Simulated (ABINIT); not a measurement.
# GeS (Pnma): a self-consistent loop beyond G0W0, cycle by cycle, part 3 of 3

Wanted: G0W0 and self-consistent gaps of GeS (Pnma), with the cost of the cycles.

ABINIT 10.8.3; PBE and many-body steps on it, plane waves. Known limits of the many-body steps: not at the basis limit; no spin-orbit coupling; coarse k mesh.

So far. Step 7 (evGW0, cycle 3): Against the cycle before, the gap moves by +0.007 eV. Step 10 (evGW, cycle 1): Against G0W0 in ABINIT (1×4×4 mesh, 164 bands, screening to 106.1 eV, Godby-Needs plasmon pole), the gap moves by +0.164 eV.

## Step 12: Screening, 1×4×4 mesh, 164 bands, screening to 106.1 eV

This step: RPA screening on PBE from quasiparticle energies, plane waves, norm-conserving pseudopotentials.

The input, run.abi:

```
acell 3*1.0 Angstrom
rprim 
  10.481000000000 0.000000000000 0.000000000000
  0.000000000000 3.646000000000 0.000000000000
  0.000000000000 0.000000000000 4.299000000000
ntypat 2
znucl 32 16
natom 8
typat 1 1 1 1 2 2 2 2
xred 
  0.122100000000 0.250000000000 0.127700000000
  0.377900000000 0.750000000000 0.627700000000
  0.622100000000 0.250000000000 0.372300000000
  0.877900000000 0.750000000000 0.872300000000
  0.849500000000 0.250000000000 0.502300000000
  0.650500000000 0.750000000000 0.002300000000
  0.349500000000 0.250000000000 0.997700000000
  0.150500000000 0.750000000000 0.497700000000
pp_dirpath "pseudos"
pseudos "Ge.upf, S.upf"
ecut 56
ngkpt 1 4 4
nshiftk 1
shiftk 0 0 0
kptopt 1
chksymbreak 0
istwfk *1
occopt 1
irdwfk 1
optdriver 3
nband 164
ecuteps 3.9
inclvkb 2
awtr 1
symchi 1
irdqps 1
gwcalctyp 10
nqptdm 8
qptdm 
  0.0000000000 0.2500000000 0.0000000000
  0.0000000000 0.5000000000 0.0000000000
  0.0000000000 0.0000000000 0.2500000000
  0.0000000000 0.2500000000 0.2500000000
  0.0000000000 0.5000000000 0.2500000000
  0.0000000000 0.0000000000 0.5000000000
  0.0000000000 0.2500000000 0.5000000000
  0.0000000000 0.5000000000 0.5000000000
indata_prefix "in"
outdata_prefix "out"
tmpdata_prefix "tmp"
```

The input, mrgscr.stdin:

```
2
merged
q0_SCR
out_SCR
1
```

Command:

```
OMP_NUM_THREADS=1 mpirun -n 16 abinit run.abi > log; mrgscr < mrgscr.stdin
```

Numbers of over 12 decimals in the logs are rounded to 6 here.

The log of the run:

```text
.Version 10.8.3 of ABINIT. v10.8.2 released Aug 2026.

 Symmetries : space group Pn m a (# 62); Bravais oP (primitive ortho.)
[... echo of the input left out ...]
== DATASET  1 ==================================================================
-   mpi_nproc: 16, omp_nthreads: 1 (-1 if OMP is not activated)

--- !DatasetInfo
iteration_state: {dtset: 1, }
dimensions: {natom: 8, nkpt: 9, mband: 164, nsppol: 1, nspinor: 1, nspden: 1, mpw: 22228, }
cutoff_energies: {ecut:  56.0, pawecutdg:  -1.0, }
[...]
q-point number  1        q = ( 0.000000, 0.250000, 0.000000) [r.l.u.]
--------------------------------------------------------------------------------
[... chi0 elements left out ...]
  Average fulfillment of the sum rule on Im[epsilon] for q-point    2 :     34.56  [%]

--------------------------------------------------------------------------------
  q-point number  2        q = ( 0.000000, 0.500000, 0.000000) [r.l.u.]
--------------------------------------------------------------------------------
[... chi0 elements left out ...]
  Average fulfillment of the sum rule on Im[epsilon] for q-point    3 :     31.98  [%]

 [... 6 further q-points ...]
```

Wall time 3.8 min (16 MPI ranks of Arm Neoverse N1, shared host); peak memory 18 GiB.

This step gave:

```
plasma frequency                    : 30.66 eV
plane waves in the screening matrix : 393
```

This screening reads the quasiparticle levels of the cycle before.

## Step 13: evGW, cycle 2

This step: evGW on PBE, plane waves, norm-conserving pseudopotentials.

Edit run.abi of step 12 so:

```diff
@@ -29,12 +29,10 @@
 irdwfk 1
-optdriver 3
+optdriver 4
 nband 164
-ecuteps 3.9
-inclvkb 2
-awtr 1
-symchi 1
-irdqps 1
 gwcalctyp 10
-nqptdm 8
-qptdm 
+ecutsigx 56
+symsigma 1
+nkptgw 9
+kptgw 
+  0.0000000000 0.0000000000 0.0000000000
   0.0000000000 0.2500000000 0.0000000000
@@ -47,2 +45,16 @@
   0.0000000000 0.5000000000 0.5000000000
+bdgw 
+  41 64
+  41 64
+  41 64
+  41 64
+  41 64
+  41 64
+  41 64
+  41 64
+  41 64
+ecuteps 3.9
+irdscr 1
+ppmodel 1
+irdqps 1
 indata_prefix "in"
```

Command:

```
OMP_NUM_THREADS=1 mpirun -n 16 abinit run.abi > log
```

The log of the run:

```text
.Version 10.8.3 of ABINIT. v10.8.2 released Aug 2026.

 Symmetries : space group Pn m a (# 62); Bravais oP (primitive ortho.)
[... echo of the input left out ...]
== DATASET  1 ==================================================================
-   mpi_nproc: 16, omp_nthreads: 1 (-1 if OMP is not activated)

--- !DatasetInfo
iteration_state: {dtset: 1, }
dimensions: {natom: 8, nkpt: 9, mband: 164, nsppol: 1, nspinor: 1, nspden: 1, mpw: 22228, }
cutoff_energies: {ecut:  56.0, pawecutdg:  -1.0, }
[...]
.  kptgw no:  4; Maximum DeltaE = (  -0.011  -0.000) for band index:  1
[...]
.  kptgw no:  8; Maximum DeltaE = (  -0.002  -0.000) for band index:  3
.  kptgw no:  9; Maximum DeltaE = (  -0.007   0.000) for band index: 23

== END DATASET(S) ==============================================================
================================================================================

 -outvars: echo values of variables after computation  --------
           etotal      0.0000000000E+00
            nband         164
             nkpt           9
          spgroup          62
 [... the other variables as echoed above ...]

 Calculation completed.
```

Run time: 9.8 min. Hardware: 16 MPI ranks; peak memory 33 GiB.

Numbers from this step:

```
quasiparticle gap on the mesh                         : 1.842 eV
gap of the density functional on the mesh             : 1.130 eV
k of the valence top                                  : 0, 0, 0
k of the conduction bottom                            : 0, 0, 0
least direct quasiparticle gap on the computed points : 1.842 eV
```

Against the cycle before, the gap moves by +0.004 eV.

## Step 14: Side by side

Times are wall times on 16 MPI ranks of Arm Neoverse N1, shared host, good to a factor of about two. A run's time includes the screening step that it read.

| run | mesh | bands | screening cutoff (eV) | DFT gap (eV) | gap on the mesh (eV) | direct (eV) | ε∞ used | time |
| --- | --- | --- | --- | --- | --- | --- | --- | --- |
| G0W0 | 1×4×4 | 164 | 106.1 | 1.130 | 1.674 | 1.674 | 11.83 | 7.7 min |
| evGW0, cycle 1 | 1×4×4 | 164 | 106.1 | 1.130 | 1.815 | 1.815 | 11.83 | 17 min |
| evGW0, cycle 2 | 1×4×4 | 164 | 106.1 | 1.130 | 1.736 | 1.736 | 11.83 | 17 min |
| evGW0, cycle 3 | 1×4×4 | 164 | 106.1 | 1.130 | 1.743 | 1.743 | 11.83 | 17 min |
| evGW, cycle 1 | 1×4×4 | 164 | 106.1 | 1.130 | 1.838 | 1.838 | 10.19 | 17 min |
| evGW, cycle 2 | 1×4×4 | 164 | 106.1 | 1.130 | 1.842 | 1.842 | 10.00 | 17 min |

## Step 15: What came out

```json
{"G0W0": "1.674 eV", "evGW0, cycle 1": "1.815 eV", "evGW0, cycle 2": "1.736 eV", "evGW0, cycle 3": "1.743 eV", "evGW, cycle 1": "1.838 eV", "evGW, cycle 2": "1.842 eV", "known limits": "not at the basis limit; no spin-orbit coupling; coarse k mesh"}
```

What this shows: Only the bands that the input lists are updated; the others, empty or deep, keep the functional's energies or take a rigid shift. The evGW loop starts from the last levels of evGW0, so its cycles and time come on top of those. evGW0 ends at 1.74 eV, +0.07 eV from G0W0, after 3 cycles that took 28 min beside the first screening; the last moved the gap by 0.007 eV. evGW ends at 1.84 eV, +0.17 eV from G0W0, after 2 cycles that took 34 min beside the first screening; the last moved the gap by 0.004 eV. The first cycle of evGW0 takes the full correction, without the factor Z, so it overshoots the one-shot value. Against experiment, by evGW, cycle 2: the direct gap of 1.84 eV lies +0.06 eV from the measured 1.78 eV (exciton, 5 K, 2021); the direct gap of 1.84 eV lies +0.06 eV from the measured 1.778 eV (exciton, 0 K, encapsulated, 2023). An exciton line or allowed optical edge lies below the quasiparticle gap by the binding energy; a forbidden edge can push the onset above it. These are gaps on the mesh, at modest bands and cutoff. The calculation has static nuclei and no excitons; a measured gap holds zero-point and thermal motion, which mostly lowers it. Bands and cutoff are finite, so the gap is not at the basis limit. The miss can reach some tenths of an eV and take either sign; the mesh is an error of its own. The 1×4×4 mesh is coarse for this cell, which bears on the long-range parts of exchange and screening. In the updated screening the q = 0 part is built from Kohn-Sham bands under a rigid shift, the other q from the quasiparticle levels. The many-body steps are scalar-relativistic: spin-orbit coupling is not in them.

[Paths, hosts, dates, memory and timing lines, banners, echoed tables and standing remarks are left out of the program output.]

[Logs are printed without paths, hosts, clocks, repeated set-up lines and the standing remarks that a program may print on its own settings, such as how far it seeks lower states.]

[Runs of the session that timed out or met a known fault of the program may be left out.]

[Hosts, paths, dates, database ids (printed as entryN), source tags and the programs' standing remarks are cut or masked in the printed files.]

[G0W0 gaps are taken among the corrected bands and points alone; a level outside them can change the order at an edge.]

[Where the unnamed code stands beside ABINIT at settings called matched, ABINIT's density can come from a denser mesh and the files from another edition; pairs whose starting gaps differed by over 0.03 eV were left out, so agreement reads better than it is.]
